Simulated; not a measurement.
# Charge state +1 of Cd_Zn in ZnS (F-43m)

How does the lattice of ZnS (F-43m) respond to Cd_Zn at charge +1, and which states lie at the filling edge? The model is a cell of 54 host atoms with 1 Zn taken out and 1 Cd put in.

Main program and level: unnamed code; plane-wave PAW DFT, r2SCAN; relaxation and single points of a defect supercell at fixed charge in a uniform background.

### Step 1. The structure

The cell holds 54 atoms: 26 Zn, 27 S and 1 Cd. Cell: a = 11.435 Å, b = 11.435 Å, c = 11.435 Å, α = 60.0°, β = 60.0°, γ = 60.0°. It derives from ZnS (space group F-43m). Nearest the centre at fractional (0.667, 0.333, 0.667): Cd47 at 0.00 Å, S22 at 2.33 Å, S40 at 2.33 Å, S24 at 2.33 Å, S28 at 2.33 Å, Zn43 at 3.81 Å, Zn35 at 3.81 Å, Zn11 at 3.81 Å. The cell carries charge +1.

Screening for the image-charge correction: ε∞ = 6.09, ε0 = 9.21, computed on the host (DFPT, PBEsol, on the r2SCAN cell), and a cell off the functional's own equilibrium shifts the ionic part.

The cell's shortest repeat is 11.4 Å.

The total moment is held at 1 μB.

### Step 2. Relaxing the atoms, r2SCAN

Each atom starts 0.05 Å or so off its site in a random direction: a symmetric start keeps its symmetry, and would miss off-centre moves and Jahn–Teller distortions. Forces are taken at one point at (¼, ¼, ¼). The cell holds 1 electron fewer than the neutral one, with a uniform background that keeps it neutral on the whole. The electron count is odd, so at least one spin is unpaired; this run locks the moment at 1 μB.

Input file qp1_M1.relax/input.yaml:

```yaml
crystal:
  lattice:
    - [0.0, 8.08548368, 8.08548368]
    - [8.08548368, 0.0, 8.08548368]
    - [8.08548368, 8.08548368, 0.0]
  atoms:
    - { symbol: Zn, position: [0.0, 0.0, 0.0] }
    - { symbol: S, position: [0.25, 0.25, 0.25] }
    - { symbol: Zn, position: [0.0, 0.0, 0.33333333] }
    - { symbol: S, position: [0.25, 0.25, 0.58333333] }
    - { symbol: Zn, position: [0.0, 0.0, 0.66666667] }
    - { symbol: S, position: [0.25, 0.25, 0.91666667] }
    - { symbol: Zn, position: [0.0, 0.33333333, 0.0] }
    - { symbol: S, position: [0.25, 0.58333333, 0.25] }
    - { symbol: Zn, position: [0.0, 0.33333333, 0.33333333] }
    - { symbol: S, position: [0.25, 0.58333333, 0.58333333] }
    - { symbol: Zn, position: [0.0, 0.33333333, 0.66666667] }
    - { symbol: S, position: [0.25, 0.58333333, 0.91666667] }
    - { symbol: Zn, position: [0.0, 0.66666667, 0.0] }
    - { symbol: S, position: [0.25, 0.91666667, 0.25] }
    - { symbol: Zn, position: [0.0, 0.66666667, 0.33333333] }
    - { symbol: S, position: [0.25, 0.91666667, 0.58333333] }
    - { symbol: Zn, position: [0.0, 0.66666667, 0.66666667] }
    - { symbol: S, position: [0.25, 0.91666667, 0.91666667] }
    - { symbol: Zn, position: [0.33333333, 0.0, 0.0] }
    - { symbol: S, position: [0.58333333, 0.25, 0.25] }
    - { symbol: Zn, position: [0.33333333, 0.0, 0.33333333] }
    - { symbol: S, position: [0.58333333, 0.25, 0.58333333] }
    - { symbol: Zn, position: [0.33333333, 0.0, 0.66666667] }
    - { symbol: S, position: [0.58333333, 0.25, 0.91666667] }
    - { symbol: Zn, position: [0.33333333, 0.33333333, 0.0] }
    - { symbol: S, position: [0.58333333, 0.58333333, 0.25] }
    - { symbol: Zn, position: [0.33333333, 0.33333333, 0.33333333] }
    - { symbol: S, position: [0.58333333, 0.58333333, 0.58333333] }
    - { symbol: Zn, position: [0.33333333, 0.33333333, 0.66666667] }
    - { symbol: S, position: [0.58333333, 0.58333333, 0.91666667] }
    - { symbol: Zn, position: [0.33333333, 0.66666667, 0.0] }
    - { symbol: S, position: [0.58333333, 0.91666667, 0.25] }
    - { symbol: Zn, position: [0.33333333, 0.66666667, 0.33333333] }
    - { symbol: S, position: [0.58333333, 0.91666667, 0.58333333] }
    - { symbol: Zn, position: [0.33333333, 0.66666667, 0.66666667] }
    - { symbol: S, position: [0.58333333, 0.91666667, 0.91666667] }
    - { symbol: Zn, position: [0.66666667, 0.0, 0.0] }
    - { symbol: S, position: [0.91666667, 0.25, 0.25] }
    - { symbol: Zn, position: [0.66666667, 0.0, 0.33333333] }
    - { symbol: S, position: [0.91666667, 0.25, 0.58333333] }
    - { symbol: Zn, position: [0.66666667, 0.0, 0.66666667] }
    - { symbol: S, position: [0.91666667, 0.25, 0.91666667] }
    - { symbol: Zn, position: [0.66666667, 0.33333333, 0.0] }
    - { symbol: S, position: [0.91666667, 0.58333333, 0.25] }
    - { symbol: Zn, position: [0.66666667, 0.33333333, 0.33333333] }
    - { symbol: S, position: [0.91666667, 0.58333333, 0.58333333] }
    - { symbol: Cd, position: [0.66666667, 0.33333333, 0.66666667] }
    - { symbol: S, position: [0.91666667, 0.58333333, 0.91666667] }
    - { symbol: Zn, position: [0.66666667, 0.66666667, 0.0] }
    - { symbol: S, position: [0.91666667, 0.91666667, 0.25] }
    - { symbol: Zn, position: [0.66666667, 0.66666667, 0.33333333] }
    - { symbol: S, position: [0.91666667, 0.91666667, 0.58333333] }
    - { symbol: Zn, position: [0.66666667, 0.66666667, 0.66666667] }
    - { symbol: S, position: [0.91666667, 0.91666667, 0.91666667] }
  host:
    repeats: [3, 3, 3]
    atoms:
      - { symbol: Zn, position: [0.0, 0.0, 0.0] }
      - { symbol: S, position: [0.75, 0.75, 0.75] }
total_charge: 1
basis:
  ecutwfc: 500
  xc_grid: 2
hamiltonian:
  xc: r2scan
  pseudopotentials: { kind: paw, paw: { folder: soft_1 } }
kpoints:
  mp_grid: { grid: [1, 1, 1], shift: [0.25, 0.25, 0.25] }
magnetization:
  spin_polarized: true
  initial_magnetization: 1
  spin_locking: { lock_magnetization: hard }
scf:
  occupations: { method: fixed }
  max_iter: 80
output:
  forces: true
  charged_corrections:
    epsilon: 6.09
    static_epsilon: 9.21
    defect_position: [0.666667, 0.333333, 0.666667]
relax:
  f_tol: 0.02
  max_steps: 80
  random_displacement: { amplitude: 0.05, seed: 275 }
checkpoint:
  write: "../qp1_M1.relax.run"
  compress: false
  write_wavefunctions: true
  write_every: 100000
```

Run with:

```bash
$ dft run input.yaml --threads 4 --pin off --max-ram 15073MiB --backend cpu --events-out ev --progress --plain --runs-dir out
```

Numbers of over 12 decimals in the logs are rounded to 6 here.

Log:

```text
[... repeated set-up lines and file paths are left out, and long positions are rounded to six places ...]
Warning: This run holds its total moment fixed (magnetization.spin_locking.lock_magnetization: hard) and mixes its density by anderson or broyden (scf.mixing.algorithm, typed or taken by auto). [...]
Engine: dft, aarch64-unknown-linux-gnu
Pseudopotentials: kind: paw
Pseudopotential: Zn, paw, valence charge 12, recommended cutoff 500 eV (meta_gga), soft_1/Zn.paw
Pseudopotential: S, paw, valence charge 6, recommended cutoff 500 eV (meta_gga), soft_1/S.paw
Pseudopotential: Cd, paw, valence charge 20, recommended cutoff 500 eV (meta_gga), soft_1/Cd.paw
Functional definition: r2SCAN
  parameter k0 = 0.174
  parameter k1 = 0.065
  parameter a1 = 4.9479
  exchange = r2scan_x(k0 = k0, k1 = k1, a1 = a1)
  correlation = r2scan_c
Crystal: 54 atoms, lattice volume = 1057.178 Å³
Basis set: ecut = 500 eV, 26813 PW (Γ), exchange–correlation on 180×180×180 points (8 copies of the dense FFT grid, shifted against one another)
Bands: 301, of which v1, the nominal top of the filled ones, is band 247 counted from 1 (246 counted from 0)
Symmetry: 1 space group operations
k-points: 1
Non-local potential: Zn, projectors of the file, l = 0: 2, l = 1: 2, l = 2: 3, l = 3: 1
Non-local potential: S, projectors of the file, l = 0: 2, l = 1: 2, l = 2: 1
Non-local potential: Cd, projectors of the file, l = 0: 3, l = 1: 2, l = 2: 2, l = 3: 1
PAW form: soft (Blöchl's): semilocal exchange-correlation on the pseudo side does not see the compensation charge
PAW frozen core: Zn, regenerated for the run's functional (the file was generated under x = pbe(κ = 0.804, μ = 0.219515), c = pbe(β = 0.066725))
PAW frozen core: S, regenerated for the run's functional (the file was generated under x = pbe(κ = 0.804, μ = 0.219515), c = pbe(β = 0.066725))
PAW frozen core: Cd, regenerated for the run's functional (the file was generated under x = pbe(κ = 0.804, μ = 0.219515), c = pbe(β = 0.066725))
PAW one-centre angular grid: Zn, 590 points (default); XC on 160 Gauss nodes
PAW one-centre angular grid: S, 302 points (default); XC on 160 Gauss nodes
PAW one-centre angular grid: Cd, 590 points (default); XC on 160 Gauss nodes
Initial density: superposition of atomic densities (chi_scale 0.1, normalization cell, long waves kept (reshape's long-wave potential 0.07 eV rms))
Starting moments: Σ|m| = 1 μB on 54 of 54 sites
Initial wavefunctions: pseudopotential atomic-orbital guess
Functional: x = r2scan, c = r2scan; τ floored in thin density (d = 2e-4 eV/Å³)
SCF iter   1: F=—  HF=-119250.126144 eV  |F-HF|=—  |Δ(HF+E_count)|=         —  Δρ=3.06e-2 (↑2.92e-2 ↓3.06e-2)  dr2=2.07e1  dr2_τ=1.01e-1  dr2_m=1.62e-2  M=1.000 μB ∫|m|=1.030 μB  β_m=1.20  ethr=3.10e-3  ⟨swp⟩=5.0  Hψ=2196  notcnv=0  defer=100
preconditioner: auto → Resta (q_TF=auto, 2.403 Å⁻¹)  ε∞=5.3  [insulator: Δε(μ)=0.014 eV  Ē_g=12.064 eV  n_scr=258 (ndim 8)  ℏωp=25.2 eV  f_vac=0.000  ε∞_Penn≈5.3]
spin=Collinear: Resta preconditioning applied to the charge; magnetization (m = ρ↑ − ρ↓) channel mixes plain (no charge-response kernel on spin).
SCF iter   2: F=—  HF=-119247.361782 eV  |F-HF|=—  |Δ(HF+E_count)|=    2.76e0  Δρ=1.68e-2 (↑1.68e-2 ↓1.64e-2)  dr2=7.48e0  dr2_τ=1.73e-2  dr2_m=8.86e-4  M=1.000 μB ∫|m|=1.179 μB  β_m=1.20  ethr=3.10e-3  ⟨swp⟩=2.0  Hψ=1054  notcnv=0  defer=103  κ⁻¹=1.0e0(r=1)
SCF iter   3: F=—  HF=-119247.034829 eV  |F-HF|=—  |Δ(HF+E_count)|=   3.27e-1  Δρ=5.93e-3 (↑5.85e-3 ↓5.93e-3)  dr2=1.33e0  dr2_τ=3.44e-3  dr2_m=1.60e-3  M=1.000 μB ∫|m|=1.222 μB  β_m=1.20  ethr=1.52e-3  ⟨swp⟩=2.0  Hψ=936  notcnv=0  defer=105  κ⁻¹=2.5e-2(r=2)
SCF iter   4: F=—  HF=-119247.031961 eV  |F-HF|=—  |Δ(HF+E_count)|=   2.87e-3  Δρ=2.35e-3 (↑1.98e-3 ↓2.35e-3)  dr2=1.63e-1  dr2_τ=1.17e-3  dr2_m=2.30e-3  M=1.000 μB ∫|m|=1.189 μB  β_m=1.20  ethr=2.70e-4  ⟨swp⟩=2.0  Hψ=1092  notcnv=0  defer=105  κ⁻¹=9.2e-3(r=3)
SCF iter   5: F=—  HF=-119247.098962 eV  |F-HF|=—  |Δ(HF+E_count)|=   6.70e-2  Δρ=1.71e-3 (↑1.71e-3 ↓1.58e-3)  dr2=6.49e-2  dr2_τ=2.86e-4  dr2_m=2.38e-4  M=1.000 μB ∫|m|=1.194 μB  β_m=1.20  ethr=3.30e-5  ⟨swp⟩=2.0  Hψ=1001  notcnv=0  defer=105  κ⁻¹=2.7e-3(r=4)
SCF iter   6: F=—  HF=-119247.102025 eV  |F-HF|=—  |Δ(HF+E_count)|=   3.06e-3  Δρ=9.17e-4 (↑7.59e-4 ↓9.17e-4)  dr2=1.81e-2  dr2_τ=6.32e-5  dr2_m=1.24e-4  M=1.000 μB ∫|m|=1.198 μB  β_m=1.20  ethr=1.32e-5  ⟨swp⟩=2.0  Hψ=1002  notcnv=0  defer=105  κ⁻¹=4.8e-4(r=5)
SCF iter   7: F=—  HF=-119247.099161 eV  |F-HF|=—  |Δ(HF+E_count)|=   2.86e-3  Δρ=4.11e-4 (↑4.11e-4 ↓3.89e-4)  dr2=4.36e-3  dr2_τ=1.96e-5  dr2_m=1.97e-5  M=1.000 μB ∫|m|=1.199 μB  β_m=1.20  ethr=3.68e-6  ⟨swp⟩=2.0  Hψ=664  notcnv=0  defer=105  κ⁻¹=1.9e-4(r=6)
SCF iter   8: F=—  HF=-119247.099783 eV  |F-HF|=—  |Δ(HF+E_count)|=   6.22e-4  Δρ=1.89e-4 (↑1.89e-4 ↓1.66e-4)  dr2=5.82e-4  dr2_τ=4.90e-6  dr2_m=3.29e-5  M=1.000 μB ∫|m|=1.200 μB  β_m=1.20  ethr=8.85e-7  ⟨swp⟩=2.0  Hψ=1003  notcnv=0  defer=105  κ⁻¹=3.1e-5(r=7)
SCF iter   9: F=—  HF=-119247.100740 eV  |F-HF|=—  |Δ(HF+E_count)|=   9.58e-4  Δρ=2.16e-4 (↑1.27e-4 ↓2.16e-4)  dr2=5.40e-4  dr2_τ=2.71e-6  dr2_m=6.89e-5  M=1.000 μB ∫|m|=1.200 μB  β_m=1.20  ethr=1.18e-7  ⟨swp⟩=2.0  Hψ=997  notcnv=0  defer=105  κ⁻¹=5.6e-6(r=8)
SCF iter  10: F=—  HF=-119247.100803 eV  |F-HF|=—  |Δ(HF+E_count)|=   6.24e-5  Δρ=2.14e-4 (↑1.15e-4 ↓2.14e-4)  dr2=5.34e-4  dr2_τ=2.49e-6  dr2_m=6.61e-5  M=1.000 μB ∫|m|=1.199 μB  β_m=1.20  ethr=1.10e-7  ⟨swp⟩=1.0  Hψ=506  notcnv=0  defer=105  κ⁻¹=2.5e-7(r=8)
SCF iter  11: F=—  HF=-119247.100781 eV  |F-HF|=—  |Δ(HF+E_count)|=   2.14e-5  Δρ=2.26e-4 (↑1.09e-4 ↓2.26e-4)  dr2=5.66e-4  dr2_τ=2.45e-6  dr2_m=8.25e-5  M=1.000 μB ∫|m|=1.199 μB  β_m=1.20  ethr=1.08e-7  ⟨swp⟩=1.0  Hψ=506  notcnv=0  defer=105  κ⁻¹=1.3e-6(r=8)
SCF iter  12: F=—  HF=-119247.100916 eV  |F-HF|=—  |Δ(HF+E_count)|=   1.35e-4  Δρ=1.03e-4 (↑9.84e-5 ↓1.03e-4)  dr2=1.97e-4  dr2_τ=1.13e-6  dr2_m=5.90e-6  M=1.000 μB ∫|m|=1.201 μB  β_m=1.20  ethr=1.08e-7  ⟨swp⟩=2.5  Hψ=1200  notcnv=0  defer=105  κ⁻¹=2.0e-5(r=8)
SCF iter  13: F=—  HF=-119247.101188 eV  |F-HF|=—  |Δ(HF+E_count)|=   2.72e-4  Δρ=1.11e-4 (↑4.85e-5 ↓1.11e-4)  dr2=1.30e-4  dr2_τ=7.54e-7  dr2_m=2.21e-5  M=1.000 μB ∫|m|=1.206 μB  β_m=1.20  ethr=4.00e-8  ⟨swp⟩=3.5  Hψ=1504  notcnv=0  defer=105  κ⁻¹=5.4e-5(r=8)
SCF iter  14: F=—  HF=-119247.101273 eV  |F-HF|=—  |Δ(HF+E_count)|=   8.48e-5  Δρ=5.51e-5 (↑4.05e-5 ↓5.51e-5)  dr2=6.27e-5  dr2_τ=1.75e-7  dr2_m=2.35e-6  M=1.000 μB ∫|m|=1.201 μB  β_m=1.20  ethr=2.63e-8  ⟨swp⟩=2.0  Hψ=990  notcnv=0  defer=105  κ⁻¹=1.4e-4(r=8)
[...]
SCF iter   7: F=—  HF=-119248.314808 eV  |F-HF|=—  |Δ(HF+E_count)|=   8.18e-7  Δρ=1.05e-5 (↑1.91e-6 ↓1.05e-5)  dr2=6.75e-7  dr2_τ=5.68e-9  dr2_m=3.02e-7  M=1.000 μB ∫|m|=1.203 μB  β_m=1.20  ethr=5.70e-10  ⟨swp⟩=2.0  Hψ=964  notcnv=0  defer=103  κ⁻¹=2.1e-5(r=6)
SCF iter   8: F=—  HF=-119248.314809 eV  |F-HF|=—  |Δ(HF+E_count)|=   8.98e-7  Δρ=8.78e-6 (↑1.26e-6 ↓8.78e-6)  dr2=5.18e-7  dr2_τ=3.84e-9  dr2_m=1.97e-7  M=1.000 μB ∫|m|=1.203 μB  β_m=1.20  ethr=1.37e-10  ⟨swp⟩=2.0  Hψ=991  notcnv=0  defer=103  κ⁻¹=1.8e-5(r=7)
SCF iter   9: F=—  HF=-119248.314810 eV  |F-HF|=—  |Δ(HF+E_count)|=   9.95e-7  Δρ=4.18e-6 (↑9.26e-7 ↓4.18e-6)  dr2=1.40e-7  dr2_τ=1.11e-9  dr2_m=4.47e-8  M=1.000 μB ∫|m|=1.203 μB  β_m=1.20  ethr=1.05e-10  ⟨swp⟩=3.0  Hψ=1443  notcnv=0  defer=103  κ⁻¹=7.3e-6(r=8)
SCF iter  10: F=—  HF=-119248.314810 eV  |F-HF|=—  |Δ(HF+E_count)|=   2.34e-7  Δρ=1.92e-6 (↑8.21e-7 ↓1.92e-6)  dr2=4.71e-8  dr2_τ=2.55e-10  dr2_m=7.35e-9  M=1.000 μB ∫|m|=1.202 μB  β_m=1.20  ethr=2.03e-11  ⟨swp⟩=4.5  Hψ=2145  notcnv=0  κ⁻¹=2.8e-4(r=8)
SCF iter  11: F=—  HF=-119248.314810 eV  |F-HF|=—  |Δ(HF+E_count)|=   4.24e-8  Δρ=7.88e-7 (↑4.44e-7 ↓7.88e-7)  dr2=9.39e-9  dr2_τ=6.94e-11  dr2_m=1.23e-9  M=1.000 μB ∫|m|=1.202 μB  β_m=1.20  ethr=9.55e-12  ⟨swp⟩=4.0  Hψ=2045  notcnv=0  κ⁻¹=2.5e-4(r=8)
SCF iter  12: F=-119248.314810 eV  HF=-119248.314810 eV  |F-HF|=2.04e-10  |Δ(HF+E_count)|=   8.13e-9  Δρ=1.75e-7 (↑1.52e-7 ↓1.75e-7)  dr2=1.13e-9  dr2_τ=6.55e-12  dr2_m=2.43e-11  M=1.000 μB ∫|m|=1.202 μB  ethr=1.90e-12  ⟨swp⟩=4.0  Hψ=1669  notcnv=0
SCF 7 converged in 12 iterations: F = -119248.314810 eV  dr2 = 1.13e-9
relax step   7: F+E_penalty+E_count = -119248.31481007 eV  Δ(F+E_penalty+E_count) = -2.319e-5 eV  max|allowed force component| = 1.696e-3 eV/Å  Δτ_max = 0.0035 Å  (12 SCF iters, accepted)
NSCF: frozen V_eff on 1 k-points
the band table was solved once a step of the walk had ended and its energy, with any forces and stress, was formed, with the checks that follow a solve (2669 applications of the Hamiltonian). They found nothing against the state; [...]
iter 1 solved again at ethr=1.00e-12 eV; its pass at ethr=3.10e-3 eV (dr2=1.14e-9 eV) is discarded
SCF iter   1: F=—  HF=-119248.314810 eV  |F-HF|=—  |Δ(HF+E_count)|=         —  Δρ=1.75e-7 (↑1.52e-7 ↓1.75e-7)  dr2=1.13e-9  dr2_τ=6.54e-12  dr2_m=2.42e-11  M=1.000 μB ∫|m|=1.202 μB  β_m=1.20  ethr=1.00e-12  ⟨swp⟩=2.0  Hψ=2171  notcnv=0
SCF iter   2: F=-119248.314810 eV  HF=-119248.314810 eV  |F-HF|=2.91e-11  |Δ(HF+E_count)|=  2.04e-10  Δρ=1.22e-7 (↑1.19e-7 ↓1.22e-7)  dr2=7.17e-10  dr2_τ=2.41e-12  dr2_m=1.27e-12  M=1.000 μB ∫|m|=1.202 μB  ethr=1.00e-12  ⟨swp⟩=2.0  Hψ=946  notcnv=0
SCF 8 converged in 2 iterations: F = -119248.314810 eV  dr2 = 7.17e-10
NSCF: frozen V_eff on 1 k-points
the band table was solved once a step of the walk had ended and its energy, with any forces and stress, was formed, with the checks that follow a solve (1822 applications of the Hamiltonian). They found nothing against the state; [...]
SCF converged after 2 iterations
Stability not checked: this state was not tested for a lower state beside it, because the mixer in use, unlike msr1, does not test its closes by its own steps (another_mixer; see scf.mixing.algorithm and scf.lower_state_search)
Magnetization: 1.0000 μB (247.0000 up, 246.0000 down)
Absolute magnetization: 1.2076 μB (∫|ρ↑−ρ↓|, with the PAW one-centre terms)
Spin contamination: 0.0008 ħ² per cell (⟨S²⟩ above its minimum at these occupations)
Per-site moments (μB) at R_I (Å): [(0.0038538, 0.959133), (0.030010, 0.955971), (0.00373129, 0.958631), [... 51 left out ...]
Free energy (F): -119248.314810 eV
Harris-Foulkes:  -119248.314810 eV  (|F-HF|=2.91e-11)
Internal energy: -119248.314810 eV  (E = F + TS)
E sigma→0 (E₀):  -119248.314810 eV
Fermi energy:    5.730798 (↑ 5.714685, ↓ 5.730798) eV
--- Per-component energies (eV) ---
  E_band       = -534.503657
  E_kinetic    = 7094.161408
  E_local      = -63011.852538  (includes V_loc(G=0)·N_el)
  E_nonlocal   = 22528.024846
  E_hartree    = 24399.180480
  E_xc         = -4229.376314
  E_vxc        = -3949.586991  (∫ρ·V_xc dr)
  E_paw        = -70601.828829  (= ΣΔE_a)
  E_vpaw       = -12189.295292  (= ΣTr[D̂ρ^β])
  E_aug_tail   = 0.001813  (compensation charges beyond the density's cutoff)
  E_vtau       = 195.682377  (kinetic-family band-sum trace: ∫τ·v_τ [+ j·A + Jᵃ·Aᵃ] dr)
  E_ewald      = -35418.349171
  E_core_change = -8.276505  (= ΣΔE_core)
  E_smearing   = -0.000000  (= −TS)
  E_closure    = -0.000000  (closes the sum)
  E_deformation_potential = 12.074007  (in the stress; not in F)
  Σ components = -119248.314810   (vs F -119248.314810, Δ=0.00e0)
--- Forces (eV/Å), atoms counted from 1 ---
  atom   1  Zn    -0.00002670    -0.00072407     0.00001410
  atom   2  S     -0.00037735    -0.00008066     0.00070278
  [... 8 atoms left out ...]
  atom  11  Zn     0.00002982    -0.00013090    -0.00084997
  [... 10 atoms left out ...]
  atom  22  S      0.00050837     0.00126837     0.00045707
  [... 1 atom left out ...]
  atom  24  S      0.00073642     0.00087624    -0.00055618
  atom  25  Zn     0.00049179     0.00036749     0.00001574
  [... 2 atoms left out ...]
  atom  28  S      0.00102863    -0.00036308     0.00173469
  [... 6 atoms left out ...]
  atom  35  Zn     0.00017185     0.00001973     0.00002421
  [... 4 atoms left out ...]
  atom  40  S     -0.00049491     0.00036228     0.00056774
  [... 2 atoms left out ...]
  atom  43  Zn    -0.00055011    -0.00034286    -0.00046101
  [... 3 atoms left out ...]
  atom  47  Cd    -0.00031394    -0.00028306    -0.00072281
  [... 5 atoms left out ...]
  atom  53  Zn    -0.00014961    -0.00014312    -0.00055565
  [... 1 atom left out ...]
  max |Σ_I F_I| component: 2.00e-3 eV/Å
--- Charged-cell corrections in eV (Makov–Payne, q = +1.000 e, ε = 9.210) ---
  F (periodic)     = -119248.314810  (uncorrected; the corrections below are reported, never added to it)
  E_corr1          = +0.221642  (monopole, q²α_M/2εL)
  F Makov-Payne    = -119248.093168  (F + E_corr1; no measured alignment; for a localised charge, not one spread in a band: unchecked)
  no potential alignment in this run, which stands beside a crystal: run the host's input off dft write-host-input, and read the two finished runs by dft place-levels (neither reads a slab, a wire or a sheet, whose cell leaves a vacuum)
--- Band table (eV) ---
  k-point 0 ↑: bands = ["-98.4368", "-58.5995", "-58.5910", "-58.5823", [... 293 left out ...] "12.8758", "13.0679", "13.0737", "13.1131"]
  k-point 0 ↓: bands = ["-98.4282", "-58.5870", "-58.5823", "-58.5787", [... 293 left out ...] "12.8861", "13.0766", "13.0845", "13.1232"]
--- Relaxed structure (7 steps of the walk, 7 accepted, 0 SCFs on fresh bases) ---
  F+E_penalty+E_count = -119248.31481007 eV   max|allowed force component| = 1.696e-3 eV/Å
  atoms:
    - { symbol: Zn, position: [-8.844966074447944e-5, -0.000206, 0.000330] }
    - { symbol: S, position: [0.249903, 0.249700, 0.251591] }
    [... 8 atoms left out ...]
    - { symbol: Zn, position: [0.001729, 0.333780, 0.667469] }
    [... 10 atoms left out ...]
    - { symbol: S, position: [0.577011, 0.243924, 0.578281] }
    [... 1 atom left out ...]
    - { symbol: S, position: [0.577815, 0.244802, 0.934381] }
    - { symbol: Zn, position: [0.330112, 0.333521, 0.002576] }
    [... 2 atoms left out ...]
    - { symbol: S, position: [0.577978, 0.599224, 0.579437] }
    [... 6 atoms left out ...]
    - { symbol: Zn, position: [0.330276, 0.668847, 0.667090] }
    [... 4 atoms left out ...]
    - { symbol: S, position: [0.931801, 0.245081, 0.579566] }
    [... 2 atoms left out ...]
    - { symbol: Zn, position: [0.667270, 0.333790, 0.002485] }
    [... 3 atoms left out ...]
    - { symbol: Cd, position: [0.665247, 0.332269, 0.666754] }
    [... 5 atoms left out ...]
    - { symbol: Zn, position: [0.667280, 0.668426, 0.667470] }
    [... 1 atom left out ...]
```

Wall time 10 min (4 threads of Arm Neoverse V2, shared host); peak memory 5 GiB; 40 min of CPU time.

Relaxation path:

| step | energy less that of the first step (eV) | largest force component (eV/Å) |
| --- | --- | --- |
| 1 | 0.0000 | 2.0983 |
| 2 | -1.0551 | 0.4108 |
| 3 | -1.2101 | 0.0692 |
| 4 | -1.2102 | 0.0705 |
| 5 | -1.2134 | 0.0123 |
| 6 | -1.2135 | 0.0053 |
| 7 | -1.2135 | 0.0017 |

The atoms that moved most (Å, from the sites as typed, ahead of the random displacement, the mean shift of all atoms taken out):

| atom | dx | dy | dz | length |
| --- | --- | --- | --- | --- |
| S22 | -0.095 | -0.096 | -0.098 | 0.167 |
| S24 | 0.096 | 0.095 | -0.084 | 0.159 |
| S28 | 0.092 | -0.079 | 0.088 | 0.150 |
| S40 | -0.075 | 0.088 | 0.085 | 0.143 |
| Zn45 | -0.029 | -0.027 | 0.008 | 0.041 |
| Zn41 | -0.030 | 0.005 | -0.025 | 0.040 |
| Zn29 | 0.003 | -0.029 | -0.026 | 0.039 |
| Zn5 | -0.026 | 0.016 | -0.005 | 0.031 |

The largest force component ends at 0.0017 eV/Å, within the tolerance of 0.02 eV/Å. The energy fell by 1.21 eV, counted from the randomly displaced start.

Neighbours of Cd47 at the end:

| atom | distance (Å) |
| --- | --- |
| S22 | 2.475 |
| S40 | 2.489 |
| S28 | 2.493 |
| S24 | 2.499 |
| Zn29 | 3.827 |
| Zn41 | 3.829 |
| Zn45 | 3.832 |
| Zn25 | 3.836 |
| Zn37 | 3.837 |
| Zn35 | 3.839 |
| Zn51 | 3.841 |
| Zn5 | 3.842 |
| Zn9 | 3.843 |
| Zn43 | 3.859 |
| Zn53 | 3.860 |
| Zn11 | 3.860 |

(Part 1 of 2 ends here.)

[Logs are printed without paths, hosts, clocks, repeated set-up lines and the standing remarks that a program may print on its own settings, such as how far it seeks lower states.]

[Hosts, paths, dates, database ids (printed as entryN), source tags and the programs' standing remarks are cut or masked in the printed files.]

[A defect's name tells the site on which it was built; relaxed atoms can leave that site.]

[For some hosts the program warned that the k-mesh of the response run may be too coarse for force constants and the static dielectric constant; such warnings are not shown here.]
